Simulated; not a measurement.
# Electronic dielectric constant and refractive index of rutile-type SnO₂ from Moss's rule and Penn's model, scaled from stishovite

Tin dioxide is used as a transparent conducting coating, and its refractive index decides how much light such a coating reflects. Before I trust a full response calculation for the crystal, I want to know what a few lines of scaling give. I fix one constant per rule on stishovite, the SiO₂ phase with the same rutile structure, and carry it over to SnO₂. Structure and valence-electron count then stay the same, and only the gap and the volume change in the formulas.

## Two ways to tie ε to a gap

**Moss.** In a medium of dielectric constant $\varepsilon$ the Coulomb attraction is weakened by $1/\varepsilon$, and hydrogen-like levels scale as $1/\varepsilon^2$. I treat the band gap as a difference between two such levels, with the same mass and quantum numbers in both crystals. This is a bold step, since a gap between bands is not an impurity level. With $\varepsilon=n^2$ it gives

$$n^4E_g=\varepsilon^2E_g=K .$$

**Penn.** Here I start from electrons of density $z/V$, all bound with one average excitation energy $E_P$. Their static displacement in a field gives

$$\varepsilon-1=\left(\frac{\hbar\omega_p}{E_P}\right)^2,\qquad (\hbar\omega_p)^2=8\pi\,\frac{z}{V}\,\frac{e^2}{4\pi\varepsilon_0}\,\frac{\hbar^2}{2m_0}.$$

Penn's model has a further factor near one. I set it to one, so that the fitted $E_P$ absorbs it.

I still need $E_P$ for SnO₂, and I try two closures:

- The average gap exceeds the least direct gap by a fixed amount, $E_P=E_g+B$. This supposes that the bands spread equally far from their edges in both crystals.
- The average gap follows the bond length as $E_P\propto d^{-2}$, like free-electron energies and Harrison's hopping terms. In one structure type $d\propto V^{1/3}$, so $\varepsilon-1\propto V^{-1}d^4\propto V^{1/3}$.

The cells started from database entries, SnO₂ from the Crystallography Open Database and SiO₂ from the Materials Project.

| quantity | symbol | value | unit | origin |
| --- | --- | --- | --- | --- |
| electronic dielectric constant of SiO₂ (field response with local fields, mean) | $\varepsilon_1$ | 3.379 | – | computed [1] |
| least direct gap of SiO₂ on the mesh | $E_1$ | 5.984 | eV | computed [1] |
| volume per atom of SiO₂ | $V_1$ | 7.607 | Å³ | from the cell |
| least direct gap of this crystal on the mesh | $E_2$ | 1.161 | eV | computed [2] |
| volume per atom of this crystal | $V_2$ | 11.86 | Å³ | from the cell |
| origin of the cells: reference; this crystal | $\text{cells}$ | relaxed with LDA; relaxed with LDA | – | structures |
| valence electrons per atom, both crystals | $z$ | 5.333 | – | counted from the periodic table |

[1] Computed: unnamed code, DFT LDA, scalar-relativistic, plane waves, PseudoDojo norm-conserving pseudopotentials.

[2] Computed: unnamed code, DFT LDA, scalar-relativistic, plane waves, PAW.

Constants: $\hbar^2/2m_0$ = 3.81 eV Å²; $e^2/4\pi\varepsilon_0$ = 14.4 eV Å.

## Moss's rule in numbers

The constant from stishovite is

$$K=\varepsilon_1^2E_1=3.379^2\times5.984\ \text{eV}=68.32\ \text{eV},$$

and for SnO₂ it gives

$$\varepsilon_M=\sqrt{\frac{K}{E_2}}=\sqrt{\frac{68.32\ \text{eV}}{1.161\ \text{eV}}}=7.671 .$$

## Penn's model in numbers

For stishovite, with $8\pi z=134.0$,

$$\hbar\omega_{p,1}=\sqrt{\frac{134.0}{7.607\ \text{Å}^3}\times14.40\ \text{eV Å}\times3.810\ \text{eV Å}^2}=31.09\ \text{eV},$$

$$E_{P,1}=\frac{31.09\ \text{eV}}{\sqrt{3.379-1}}=20.16\ \text{eV},\qquad B=20.16-5.984=14.18\ \text{eV}.$$

For SnO₂ the electrons are more dilute:

$$\hbar\omega_{p,2}=\sqrt{\frac{134.0}{11.86\ \text{Å}^3}\times14.40\ \text{eV Å}\times3.810\ \text{eV Å}^2}=24.90\ \text{eV}.$$

The first closure gives

$$\varepsilon_P=1+\left(\frac{24.90}{1.161+14.18}\right)^2=3.634,\qquad n=\sqrt{3.634}=1.906 .$$

The second needs only the volume ratio, $11.86/7.607=1.559$:

$$\varepsilon_d=1+(3.379-1)\times1.559^{1/3}=3.759 .$$

| quantity | by hand | reference | unit | hand value less reference |
| --- | --- | --- | --- | --- |
| Moss's rule, against the calculation on this crystal (field response with local fields) | 7.671 | 4.543 (a) | – | +3.13 (+69 %) |
| Penn, constant excess, against the calculation on this crystal (field response with local fields) | 3.634 | 4.543 (a) | – | −0.909 (−20 %) |
| Penn, bond-length scaling, against the calculation on this crystal (field response with local fields) | 3.759 | 4.543 (a) | – | −0.784 (−17.3 %) |

(a) Full calculation, as in [2].

## What the misses say

Moss's rule fails here: its $\varepsilon$ is 69 % too high, and its index is about 2.8 where the full calculation implies about 2.1. The two Penn estimates are 20 % and 17.3 % low in $\varepsilon$, or about a tenth low in $n$.

That sounds respectable until I compare it with doing nothing. Between the two crystals the calculated constant rises by about 1.2. The first closure predicts a rise of 0.255 and the second 0.380. Most of their apparent accuracy comes from the stishovite value they start from.

**Why Moss overshoots.** The direct gap shrinks by a factor of 5.15, but the calculated $\varepsilon$ grows only by about a third. The conduction-band minimum of SnO₂ belongs to a single steep band of largely tin $s$ character. It holds few states, and the transition across the least direct gap is dipole-forbidden. The edge therefore says little about the average over the zone that sets $\varepsilon$. This much is argued from the band structure.

The LDA gap makes matters worse. If I add a rough 2 eV to both gaps and keep $\varepsilon_1$ as it is, $\varepsilon_M$ falls by about 30 % and is still too high. The mesh is not to blame: in both crystals the full calculation finds the band edges at the zone centre, which is a point of the mesh.

**Why Penn undershoots.** In the first closure the stiff part is $B$. Matching the calculation requires an average gap about 2 eV below the 15.34 eV used. Bands narrow as the lattice expands, and if $B$ followed $d^{-2}$ it would fall by about a quarter, or some 4 eV. The neglected narrowing is thus more than large enough to explain this miss.

The second closure shrinks the whole average gap as $d^{-2}$ and still comes out low. It lets the direct gap, as a part of $E_P$, fall by only a quarter too, while the calculated one falls by about four fifths. A change of ionicity does not obviously help: a polar part of the gap that fails to shrink with $d$ would push $\varepsilon_d$ lower still. The filled $4d$ shell of tin has the right sign. Silicon has no such shell, so the constants from stishovite cannot contain its response. Ten $d$ electrons beside sixteen valence electrons, with an assumed excitation energy of roughly 40 eV, would add roughly 0.2 in Penn's formula, a minor part of the 0.784 missing.

The reference has its own bias. LDA usually makes $\varepsilon$ too large, as it underestimates the gaps. Against the real crystal the Penn estimates would probably look somewhat better.

## Where the formulas hold

All of this concerns an undoped crystal, at photon energies well below the gap and well above the lattice vibrations. Near the gap, dispersion and absorption take over. Below the phonon frequencies the ions move too, and the static constant is much larger.

Moderate temperature changes enter only through small shifts of gap and volume. Heavy doping, as in a conducting coating, adds free carriers whose Drude response lowers the index towards the infrared. In grains of a few nanometres, confinement and surfaces change the response.

Moss's rule also needs a gap that moves with the whole band structure, and it diverges as the gap closes. When one low band sets the edge, as here, the sum over all interband transitions has to replace it. Since $K$ and $B$ were fixed on LDA gaps, they should not be combined with measured ones.

Wall times in the study that this comes from, which may hold more runs than are used here (LDA, 6 atoms), on shared hosts:

| run | formula | k-mesh | cutoff | hardware | runs | wall time |
| --- | --- | --- | --- | --- | --- | --- |
| cell relaxation | SiO2 | 6×6×8 | 1142.9 eV | 4 threads of Arm Neoverse N1 | 2 | 30 to 41 s each |
| cell relaxation | SiO2 | 8×8×8 | 1142.9 eV | 4 threads of Arm Neoverse N1 | 1 | 36 s |
| DFPT phonons and Raman tensors | SiO2 | 8×8×8 | 1142.9 eV | 4 threads of Arm Neoverse N1 | 1 | 10 min |
| cell relaxation | SnO2 | 6×6×8 | 420 eV | 8 threads of Arm Neoverse V1 | 3 | 2.4 to 8.3 s each |
| cell relaxation | SnO2 | 8×8×12 | 420 eV | 8 threads of Arm Neoverse V1 | 1 | 4.7 s |
| DFPT phonons and Raman tensors | SnO2 | 8×8×12 | 420 eV | 8 threads of Arm Neoverse V1 | 1 | 4.6 min |
